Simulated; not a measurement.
**Bands by layer and vacuum level of trilayer HgI2**

How far below the vacuum do the levels of trilayer HgI2 lie, and where along the normal do they sit?

Program: an electronic-structure code. Level of theory: DFT, PBEsol, plane-wave PAW, default files, scalar-relativistic, in the first sound run; inputs show where later runs differ. Results are calculated unless marked as measured.

### 1. Set-up

The cell holds 9 atoms: 6 I and 3 Hg. Its edges and angles: a = 4.220 Å, b = 4.220 Å, c = 32.648 Å, α = 90.0°, β = 90.0°, γ = 62.2°. It derives from HgI2. How the cell was made: sheets cut from a layered crystal; 3 sheets. Regions: L1, 1 atom (1 I); L2, 1 atom (1 Hg); L3, 1 atom (1 I); mid, 1 atom (1 Hg); rest, 5 atoms (4 I and 1 Hg). Vacuum lies along c.

### 2. Layer-resolved bands, DOS and potential

This is the main run. States are solved along the surface zone's path and weighed by where they lie along the normal, since photoemission sees the top layers.

The input, input.yaml:

```yaml
crystal:
  lattice:
    - [4.2185603555, 0.1072855745, 0.0]
    - [1.8699250478, 3.7830070028, 0.0]
    - [0.0, 0.0, 32.6476551]
  atoms:
    - { symbol: I, position: [0.372058214, 0.372058214, 0.7535880742] }
    - { symbol: Hg, position: [0.654288181, 0.654288181, 0.6990949964] }
    - { symbol: I, position: [0.9350566963, 0.9350566963, 0.6443255858] }
    - { symbol: I, position: [0.6313757348, 0.6313757348, 0.5547403875] }
    - { symbol: Hg, position: [0.3511091253, 0.3511091253, 0.4999849941] }
    - { symbol: I, position: [0.0693192974, 0.0693192974, 0.4455415245] }
    - { symbol: I, position: [0.3740380874, 0.3740380874, 0.3556837102] }
    - { symbol: Hg, position: [0.653494315, 0.653494315, 0.300782474] }
    - { symbol: I, position: [0.9353603488, 0.9353603488, 0.2463223143] }
kpoints:
  mp_grid: { grid: [8, 8, 1] }
scf:
  occupations: { method: fermi_dirac, width: 0.02 }
  n_extra_bands: 17
hamiltonian:
  xc: pbesol
  pseudopotentials: { kind: paw }
output:
  forces: true
  write_potential: true
  volumetric_format: []
  dos:
    projected: true
    de: 0.05
    e_range: [-30, 12]
    method: { smearing: { sigma: 0.12, scheme: gaussian } }
  eigenstates:
    kpoints:
      - [0.5, 0.0, 0.0]
      - [0.45833333, 0.0, 0.0]
      - [0.41666667, 0.0, 0.0]
      - [0.375, 0.0, 0.0]
      - [0.33333333, 0.0, 0.0]
      - [0.29166667, 0.0, 0.0]
      # [... 40 more points ...]
      - [0.04545455, -0.04545455, 0.0]
      - [0.02272727, -0.02272727, 0.0]
    e_range: [-8.0, 6.0]
    unfold:
      supercell_matrix: [[1, 0, 0], [0, 1, 0], [0, 0, 1]]
      layers:
        axis: 3
        edges: [0.123802, 0.328212, 0.418077, 0.581833, 0.67171, 0.876108]
```

Run with:

```sh
$ dft run input.yaml --threads 8 --pin off --max-ram 20480MiB --backend cpu --events-out ev --progress --plain --runs-dir out
```

Numbers of over 12 decimals in the logs are rounded to 6 here.

What it wrote:

```text
scf.n_extra_bands = 17 over 81 filled bands (N_el = 162.0): the run solves 98 bands
Engine: dft, aarch64-unknown-linux-gnu
Pseudopotentials: kind: paw
Pseudopotential: I, paw, valence charge 17, recommended cutoff 420 eV (normal), I.paw
Pseudopotential: Hg, paw, valence charge 20, recommended cutoff 420 eV (normal), Hg.paw
Functional definition: PBEsol
  exchange = pbesol_x
  correlation = pbesol_c
Crystal: 9 atoms, lattice volume = 514.469 Å³
Basis set: ecut = 420 eV, 9995 PW (Γ), exchange–correlation on 60×60×450 points (8 copies of the dense FFT grid, shifted against one another)
Bands: 98, of which v1, the nominal top of the filled ones, is band 81 counted from 1 (80 counted from 0)
Symmetry: 2 space group operations
Space group: Cm (ITA 8), of the structure as read, at distance tolerance 8.0e-5 Å
k-points: 21 of 64 (time reversal used)
Non-local potential: I, projectors of the file, l = 0: 2, l = 1: 2, l = 2: 2, l = 3: 2
Non-local potential: Hg, projectors of the file, l = 0: 3, l = 1: 2, l = 2: 2, l = 3: 1
PAW form: soft (Blöchl's): semilocal exchange-correlation on the pseudo side does not see the compensation charge
PAW frozen core: I, regenerated for the run's functional, and the local potential with it (the file was generated under x = pbe(κ = 0.804, μ = 0.219515), c = pbe(β = 0.066725))
PAW frozen core: Hg, regenerated for the run's functional, and the local potential with it (the file was generated under x = pbe(κ = 0.804, μ = 0.219515), c = pbe(β = 0.066725))
PAW one-centre angular grid: I, 590 points (default); XC on 64 Gauss nodes
PAW one-centre angular grid: Hg, 590 points (default); XC on 64 Gauss nodes
Initial density: superposition of atomic densities (neutral atoms: chi_scale 0, normalization atom), corrected by the library's trained network
Initial wavefunctions: pseudopotential atomic-orbital guess
Functional: x = pbesol(κ = 0.804, μ = 0.123457), c = pbesol(β = 0.046)
SCF iter   1: F=—  HF=-85599.943590 eV  |F-HF|=—  |Δ(HF+E_count)|=         —  Δρ=1.88e-3  dr2=2.03e-2  ethr=1.77e-3  ⟨swp⟩=10.4  Hψ=9764  notcnv=0  defer=86
preconditioner: auto → Resta (q_TF=auto, 2.250 Å⁻¹)  ε∞=2.9  [insulator: Δε(μ)=1.306 eV  Ē_g=10.613 eV  σ=0.020 eV  W_gap=1.00  n_scr=112 (ndim 8)  ℏωp=14.5 eV  f_vac=0.413  D(μ)=0.00/eV (n_scr^D=0)  ε∞_Penn≈2.9  vacuum switching on, ρ_ref=8.2e-3 e/Å³]
SCF iter   2: F=—  HF=-85599.942445 eV  |F-HF|=—  |Δ(HF+E_count)|=   1.14e-3  Δρ=1.04e-3  dr2=7.99e-3  ethr=1.25e-5  ⟨swp⟩=3.3  Hψ=4120  notcnv=0  defer=201
SCF iter   3: F=—  HF=-85599.941263 eV  |F-HF|=—  |Δ(HF+E_count)|=   1.18e-3  Δρ=4.06e-4  dr2=1.03e-3  ethr=4.93e-6  ⟨swp⟩=2.0  Hψ=2694  notcnv=0  defer=201
SCF iter   4: F=—  HF=-85599.941434 eV  |F-HF|=—  |Δ(HF+E_count)|=   1.70e-4  Δρ=1.29e-4  dr2=3.17e-4  ethr=6.36e-7  ⟨swp⟩=2.4  Hψ=2897  notcnv=0  defer=201
SCF iter   5: F=—  HF=-85599.941436 eV  |F-HF|=—  |Δ(HF+E_count)|=   2.49e-6  Δρ=6.47e-5  dr2=9.20e-5  ethr=1.96e-7  ⟨swp⟩=2.0  Hψ=2455  notcnv=0  defer=201
SCF iter   6: F=—  HF=-85599.940865 eV  |F-HF|=—  |Δ(HF+E_count)|=   5.71e-4  Δρ=2.98e-5  dr2=1.59e-5  ethr=5.68e-8  ⟨swp⟩=1.8  Hψ=2019  notcnv=0  defer=201
SCF iter   7: F=—  HF=-85599.940868 eV  |F-HF|=—  |Δ(HF+E_count)|=   2.67e-6  Δρ=1.11e-5  dr2=4.29e-6  ethr=9.79e-9  ⟨swp⟩=2.0  Hψ=2154  notcnv=0  defer=201
SCF iter   8: F=-85599.940868 eV  HF=-85599.940868 eV  |F-HF|=9.88e-8  |Δ(HF+E_count)|=   1.79e-7  Δρ=3.42e-6  dr2=8.91e-8  ethr=6.17e-11  ⟨swp⟩=19.8  Hψ=17881  notcnv=0
SCF 1 converged in 8 iterations: F = -85599.940868 eV  dr2 = 8.91e-8
  greatest PAW one-centre occupation: 1.000 electrons in one spin orbital (limit 2), on the Hg atom at site 4 (counted from 0), in its partial waves of l = 0
NSCF: frozen V_eff on 48 k-points
SCF converged after 8 iterations
Free energy (F): -85599.940868 eV
Harris-Foulkes:  -85599.940868 eV  (|F-HF|=9.88e-8)
Internal energy: -85599.940868 eV  (E = F + TS)
E sigma→0 (E₀):  -85599.940868 eV
Fermi energy:    2.792251 eV
--- Per-component energies (eV) ---
  E_band       = -4522.704736
  E_kinetic    = 2945.779552
  E_local      = -163455.285916  (includes V_loc(G=0)·N_el)
  E_nonlocal   = -303.247960
  E_hartree    = 80834.067304
  E_xc         = -1417.090065
  E_vxc        = -1551.878546  (∫ρ·V_xc dr)
  E_paw        = -57818.317957  (= ΣΔE_a)
  E_vpaw       = -3826.153497  (= ΣTr[D̂ρ^β])
  E_aug_tail   = 0.002818  (compensation charges beyond the density's cutoff)
  E_ewald      = 53610.692550
  E_core_change = 3.458806  (= ΣΔE_core)
  E_smearing   = -0.000000  (= −TS)
  E_closure    = -0.000000  (closes the sum)
  Σ components = -85599.940868   (vs F -85599.940868, Δ=0.00e0)
--- Forces (eV/Å), atoms counted from 1 ---
  atom   1  I     -0.00819796    -0.00523816     0.07364617
  atom   2  Hg     0.00977488     0.00624575     0.04827456
  atom   3  I      0.00344137     0.00219890     0.03313540
  atom   4  I     -0.00382844    -0.00244622    -0.00545012
  atom   5  Hg     0.00411914     0.00263196    -0.00342359
  atom   6  I     -0.00670316    -0.00428305     0.00389644
  atom   7  I      0.00810254     0.00517719    -0.02230959
  atom   8  Hg    -0.01308010    -0.00835765    -0.05241505
  atom   9  I      0.00637498     0.00407335    -0.07532724
  max |Σ_I F_I| component: 2.70e-5 eV/Å
--- Band table (eV; the first three rows and the last of 21) ---
  k-point 0: bands = [... 77 lower, 1.9000, 1.9220, 2.0643, 2.1750, 3.8902, 4.3989, 4.9819, 6.0222, ... 13 higher]
  k-point 1: bands = [... 77 lower, 1.7139, 1.8204, 1.9651, 2.1244, 4.2414, 4.5582, 4.8973, 6.4863, ... 13 higher]
  k-point 2: bands = [... 77 lower, 1.6051, 1.7222, 1.8358, 1.9973, 4.2494, 4.4393, 4.6583, 6.5486, ... 13 higher]
  k-point 20: bands = [... 77 lower, 1.5526, 1.5584, 1.7976, 1.8022, 3.4030, 3.6881, 3.8355, 6.5487, ... 13 higher]
```

Run time: 63 s. Hardware: 8 threads of Arm Neoverse V2, shared host; peak memory 3.3 GiB.

The column dr2 measures how far the density is from self-consistency, as an energy; F and HF (Harris–Foulkes) agree once it is small.

Numbers from this step:

| Property | Result |
| --- | --- |
| free energy | -85599.9409 eV |
| Fermi energy | 2.792 eV |
| symmetry operations | 2 |
| gap on the k-mesh | 1.228 eV |
| zero of energy | valence-band maximum |
| share of occupied states in no projected shell | 0.0092 of the occupied states in the window |

A(k,E), total over k along the path and E. Zero: valence-band maximum.

Ten even steps from '_' (0.1 eV⁻¹) to '@' (17.9 eV⁻¹), each cell a mean:
```
______....________..--====--::::::::::....________....______
..::::::::::--====--..____....::::::::--........::::::..--==
________..::________..::::::......::....::::----::::--==..__
::::::::....::..::::__________....______________________::..
____________________________________________________________
____________________________________________________________
______..::..______::::::..________________....::::::::..____
::....__________________............::::....________________
____________________________________________________________
____________________________________________________________
____......::------::............____..______________..::::--
----------==**++++**==--::----------::......::::----==++**++
----::::----........--==::....______..::::::::::----==--....
__....::::....__........::--::::::::::......::------::....__
....::::..__________..::......::..::::--======--::....______
..::..__________________..::..____....::::::..______________
..____________________________......________________________
::::::::::..........::::::..............::::::::::::::......
__________________________............______________________
--::::..............................::::::::................
############%%%%%%%%@@@@@@@@@@@@@@@@@@@@@@@@@@%%%%%%%%%%%%##
::::::----::::::::::::::::..................::::::::--::::::
```
Columns: k along the path (Å⁻¹) from 0 to 3.15 (not evenly spaced); rows upwards: E (eV) from -7.08 to 6.32.

A(k,E), top over k along the path and E. Zero: valence-band maximum.

Ten even steps from '0' (0.0 eV⁻¹) to '9' (5.9 eV⁻¹), each cell a mean:
```
001110000013332111100000010000
011111233320001111111100111123
100001000001110001111222212210
111111101100000110000000000010
000000000000000000000000000000
000000000000000000000000000000
000011000111000000000001111100
111000000000110000111100000000
000000000000001111000000000000
000000000000000000000000000000
000001111000000000000000000011
222222333422222222111000112333
221222100122110000111221223210
000111000101111111100012221000
111100000001001111122332100000
010000000000011000111100000000
000000000000000111000000000000
111111111111100000001111111111
000000000000011111110000000000
000000000000000000000000000000
888988888899999999999999888888
332333333322222222222222223333
```
Columns: k along the path (Å⁻¹) from 0 to 3.15 (not evenly spaced); rows upwards: E (eV) from -7.08 to 6.32.

A(k,E), middle over k along the path and E. Zero: valence-band maximum.

Ten even steps from '0' (0.0 eV⁻¹) to '9' (6.4 eV⁻¹), each cell a mean:
```
000000000123221111111000000000
111221222200011111121000111012
000001000011111001111222223300
122211211100000110000000000021
000000000000000000000000000000
000000001000000000000000000000
000111000111000000000011111100
111000000000111111111100000000
000000000000000000000000000000
000000000000000000000000000000
000112222111111000000000001122
223223545532222232110012223455
222223111123210000112211233211
001121000101222222211122221100
111110000011001111223333211000
121000000000111000122211000000
100000000000001111100000000000
112211111122111000122222211111
000000000000011111100000000000
322111000000000111100111111110
667777888899899999999987778788
222222222222222222222222222222
```
Columns: k along the path (Å⁻¹) from 0 to 3.15 (not evenly spaced); rows upwards: E (eV) from -7.08 to 6.32.

Peaks of A(k,E) at the labelled points: for each region the eleven nearest the zero at most, each over 6 % of that point's highest, and the highest may be left out; weight and spread sum the levels within three half widths or 0.3 eV, so near peaks share levels. Peaks of the spectral function, the first 40 of 132 rows:

| point | weight on | E (eV) | A (1/eV) | weight near the peak | rms spread of levels (eV) |
| --- | --- | --- | --- | --- | --- |
| S | total | -1.52 | 7.283 | 3 | 0.117 |
| S | total | -1.36 | 8.34 | 3 | 0.117 |
| S | total | -1.24 | 8.342 | 5 | 0.201 |
| S | total | -1.04 | 9.827 | 4 | 0.164 |
| S | total | -1 | 9.778 | 4 | 0.164 |
| S | total | -0.78 | 8.011 | 5 | 0.2 |
| S | total | -0.62 | 8.791 | 4 | 0.151 |
| S | total | -0.52 | 8.611 | 4 | 0.151 |
| S | total | -0.38 | 7.3 | 3 | 0.105 |
| S | total | 1.54 | 6.654 | 2 | 0.149 |
| S | total | 1.84 | 6.982 | 2 | 0.096 |
| S | top | -3.54 | 2.398 | 0.532 | 0.047 |
| S | top | -3.46 | 1.786 | 0.592 | 0.108 |
| S | top | -2.56 | 1.738 | 0.614 | 0.108 |
| S | top | -2.34 | 2.499 | 0.67 | 0.116 |
| S | top | -1.52 | 1.709 | 0.623 | 0.086 |
| S | top | -1.36 | 2.626 | 0.623 | 0.086 |
| S | top | -1.04 | 2.356 | 0.794 | 0.135 |
| S | top | -0.78 | 2.772 | 1.129 | 0.199 |
| S | top | -0.52 | 1.961 | 0.776 | 0.13 |
| S | top | 1.54 | 2.717 | 0.661 | 0.144 |
| S | top | 1.84 | 1.633 | 0.271 | 0.059 |
| S | middle | -1.52 | 2.939 | 0.997 | 0.129 |
| S | middle | -1.36 | 1.902 | 0.997 | 0.129 |
| S | middle | -1.24 | 2.849 | 1.405 | 0.206 |
| S | middle | -0.98 | 2.329 | 1.109 | 0.183 |
| S | middle | -0.78 | 2.527 | 1.342 | 0.184 |
| S | middle | -0.62 | 2.959 | 1.24 | 0.152 |
| S | middle | -0.54 | 2.339 | 1.24 | 0.152 |
| S | middle | -0.38 | 2.203 | 0.917 | 0.109 |
| S | middle | 1.54 | 1.685 | 0.562 | 0.148 |
| S | middle | 1.84 | 2.174 | 0.641 | 0.096 |
| S | middle | 2.02 | 2.194 | 0.641 | 0.096 |
| Γ | total | -1.48 | 6.898 | 2 | 0.128 |
| Γ | total | -0.98 | 8.175 | 3 | 0.111 |
| Γ | total | -0.86 | 8.938 | 5 | 0.143 |
| Γ | total | -0.62 | 14.69 | 7 | 0.164 |
| Γ | total | -0.48 | 11.89 | 8 | 0.161 |
| Γ | total | -0.4 | 13.37 | 8 | 0.17 |
| Γ | total | -0.36 | 13.71 | 8 | 0.17 |

The DOS has structure finer than the step of the table below, so its rows give means over 1 eV, whole bins alone (the curve runs from -14.7 to 6.94 eV). Peaks (eV: height): total -12.0: 20.0, -6.1: 38.6, -4.5: 13.0, -1.1: 13.2; I 5p -4.5: 5.65, -2.4: 9.31, -1.1: 12.3, 2.0: 3.72; Hg 5d -6.1: 37.3; I 5s -12.0: 19.0; Hg 6s -4.5: 5.34, 2.0: 3.10.

* holds the states left over by the projection beside any projected weight of its own. Table of DOS by E, zero at the valence-band maximum; means over each step; values in states/eV/cell:

| E (eV) | total | I 5p | Hg 5d | I 5s | Hg 6s | Hg 6p* |
| --- | --- | --- | --- | --- | --- | --- |
| -14 | 0 | 0 | 0 | 0 | 0 | 0 |
| -13 | 1.12 | 0.0129 | 0.0221 | 0.972 | 0.116 | 1.2e-4 |
| -12 | 10.9 | 0.0975 | 0.303 | 10.2 | 0.268 | 0.0144 |
| -11 | 0.00667 | 4.3e-5 | 9.6e-5 | 0.00650 | 1.0e-5 | 2.0e-5 |
| -10 | 0 | 0 | 0 | 0 | 0 | 0 |
| -9 | 0 | 0 | 0 | 0 | 0 | 0 |
| -8 | 0 | 0 | 0 | 0 | 0 | 0 |
| -7 | 6.07 | 0.738 | 5.01 | 0.220 | 0.0760 | 0.0240 |
| -6 | 23.9 | 0.870 | 22.8 | 0.148 | 0.0809 | 0.0312 |
| -5 | 2.42 | 1.01 | 0.338 | 0.0659 | 0.993 | 0.0101 |
| -4 | 3.83 | 1.80 | 0.378 | 0.175 | 1.46 | 0.0247 |
| -3 | 5.69 | 5.30 | 0.148 | 0.0321 | 0.0500 | 0.164 |
| -2 | 8.20 | 7.63 | 0.198 | 0.0435 | 0.0661 | 0.262 |
| -1 | 11.8 | 11.0 | 0.460 | 0.0274 | 0.118 | 0.185 |
| 0 | 4.02 | 3.71 | 0.203 | 0.00548 | 0.0659 | 0.0342 |
| 1 | 0.244 | 0.122 | 0.00364 | 0.00152 | 0.101 | 0.0155 |
| 2 | 5.13 | 2.55 | 0.0766 | 0.0841 | 2.11 | 0.313 |
| 3 | 0.623 | 0.309 | 0.00910 | 0.0158 | 0.255 | 0.0337 |
| 4 | 1.92 | 0.0491 | 7.4e-4 | 0.00186 | 0.0137 | 1.86 |
| 5 | 7.25 | 0.217 | 0.00445 | 0.00542 | 0.0616 | 6.96 |
| 6 | 6.34 | 0.123 | 0.00279 | 0.00165 | 0.0179 | 6.20 |

Sums over each group's atoms; a table of it gives point samples, which can step over narrow peaks. The DOS of the group by E, zero at the valence-band maximum; 7 of 12 lines; values in states/eV:

| E (eV) | other layers: I 5p | layer 2: Hg 5d | other layers: Hg 5d | middle: Hg 5d | other layers: I 5s | layer 1: I 5p | layer 3: I 5p |
| --- | --- | --- | --- | --- | --- | --- | --- |
| -14 | 0 | 0 | 0 | 0 | 0 | 0 | 0 |
| -13 | 5.5e-4 | 0.00130 | 1.3e-4 | 0.00118 | 0.0742 | 3.3e-4 | 2.7e-4 |
| -12 | 0.109 | 0.168 | 0.202 | 0.185 | 11.5 | 0.0211 | 0.0268 |
| -11 | 0 | 0 | 0 | 0 | 0 | 0 | 0 |
| -10 | 0 | 0 | 0 | 0 | 0 | 0 | 0 |
| -9 | 0 | 0 | 0 | 0 | 0 | 0 | 0 |
| -8 | 0 | 0 | 0 | 0 | 0 | 0 | 0 |
| -7 | 0.0430 | 0.635 | 0.0262 | 0.219 | 0.00999 | 0.0431 | 0.0502 |
| -6 | 0.637 | 11.3 | 11.0 | 13.0 | 0.120 | 0.102 | 0.106 |
| -5 | 0.0189 | 0.0172 | 8.3e-4 | 0.00849 | 7.5e-4 | 0.0156 | 0.0211 |
| -4 | 0.445 | 0.00675 | 0.0557 | 0.0213 | 0.0943 | 0.0348 | 0.0143 |
| -3 | 3.45 | 0.0487 | 0.0463 | 0.0684 | 0.0229 | 0.645 | 0.881 |
| -2 | 4.34 | 0.0530 | 0.0547 | 0.0520 | 0.0280 | 1.22 | 1.04 |
| -1 | 7.86 | 0.181 | 0.171 | 0.146 | 0.0223 | 2.56 | 1.86 |
| 0 | 1.52 | 0.0121 | 0.0513 | 0.0404 | 0.00227 | 0.0656 | 0.146 |
| 1 | 0.00262 | 1.9e-4 | 1.5e-5 | 3.4e-5 | 3.4e-5 | 0.00277 | 0.00278 |
| 2 | 2.25 | 0.0362 | 0.0316 | 0.0388 | 0.0616 | 0.620 | 0.634 |
| 3 | 0.0160 | 6.7e-5 | 2.2e-4 | 3.3e-4 | 0.00101 | 7.4e-4 | 0.00188 |
| 4 | 0.0237 | 9.7e-5 | 1.9e-4 | 2.5e-4 | 0.00104 | 0.00678 | 0.00726 |
| 5 | 0.143 | 0.00168 | 0.00138 | 0.00170 | 0.00428 | 0.0389 | 0.0341 |
| 6 | 0.0615 | 5.8e-4 | 6.6e-4 | 5.9e-4 | 5.2e-4 | 0.0124 | 0.0127 |

This run's widths, added to any smearing of the DOS itself: Gaussian 0.45 eV, Lorentzian 0.05 eV plus 0.05 an eV of depth. The intensity by binding energy, zero at the valence-band maximum; values in % of the maximum within 13 eV:

| binding energy (eV) | 21.2 eV | 40.8 eV | 100 eV | 1486.7 eV | 8047.8 eV |
| --- | --- | --- | --- | --- | --- |
| -1.0 | 0.914 | 0.246 | 0.207 | 0.330 | 0.402 |
| -0.5 | 1.78 | 0.372 | 0.286 | 0.556 | 0.711 |
| 0.0 | 15.0 | 1.97 | 1.21 | 4.10 | 5.95 |
| 0.5 | 73.7 | 9.68 | 5.32 | 16.2 | 20.7 |
| 1.0 | 99.6 | 13.2 | 6.74 | 19.3 | 23.0 |
| 1.5 | 76.8 | 9.97 | 5.02 | 14.8 | 17.6 |
| 2.0 | 60.6 | 7.64 | 3.85 | 12.0 | 14.8 |
| 2.5 | 60.1 | 7.50 | 3.88 | 12.2 | 15.0 |
| 3.0 | 40.0 | 5.27 | 3.02 | 8.89 | 11.1 |
| 3.5 | 22.8 | 3.55 | 2.35 | 5.71 | 7.09 |
| 4.0 | 11.4 | 3.31 | 3.02 | 5.18 | 7.96 |
| 4.5 | 25.3 | 7.81 | 7.39 | 12.0 | 17.6 |
| 5.0 | 11.2 | 7.11 | 6.96 | 8.73 | 10.6 |
| 5.5 | 11.3 | 18.8 | 18.9 | 22.0 | 25.3 |
| 6.0 | 41.9 | 81.2 | 81.3 | 85.2 | 88.8 |
| 6.5 | 47.4 | 85.7 | 85.7 | 83.3 | 80.9 |
| 7.0 | 18.8 | 30.6 | 30.7 | 29.1 | 27.6 |
| 7.5 | 4.44 | 7.21 | 7.29 | 7.04 | 6.93 |
| 8.0 | 1.87 | 2.98 | 3.09 | 3.06 | 3.21 |
| 8.5 | 1.09 | 1.70 | 1.84 | 1.85 | 2.09 |
| 9.0 | 0.734 | 1.12 | 1.32 | 1.34 | 1.69 |
| 9.5 | 0.534 | 0.822 | 1.10 | 1.14 | 1.63 |
| 10.0 | 0.409 | 0.661 | 1.09 | 1.14 | 1.91 |
| 10.5 | 0.326 | 0.604 | 1.36 | 1.44 | 2.79 |
| 11.0 | - | 0.708 | 2.34 | 2.52 | 5.57 |
| 11.5 | - | 1.40 | 6.51 | 7.03 | 16.7 |
| 12.0 | - | 2.98 | 15.3 | 15.8 | 35.8 |
| 12.5 | - | 2.24 | 10.9 | 11.7 | 25.7 |
| 13.0 | - | 0.899 | 3.98 | 4.48 | 9.77 |
| 13.5 | - | 0.421 | 1.59 | 1.76 | 3.75 |
| 14.0 | - | 0.267 | 0.859 | 0.935 | 1.94 |
| 14.5 | - | 0.198 | 0.557 | 0.601 | 1.21 |

[end of part 1 of 3]

[Logs are printed without paths, hosts, clocks, repeated set-up lines and the standing remarks that a program may print on its own settings, such as how far it seeks lower states.]

[Hosts, paths, dates, database ids (printed as entryN), source tags and the programs' standing remarks are cut or masked in the printed files.]

[Maps of the electrostatic potential energy from the program leave out the sawtooth potential of an applied field or a dipole correction, so their vacuum need not be flat; work functions include it.]
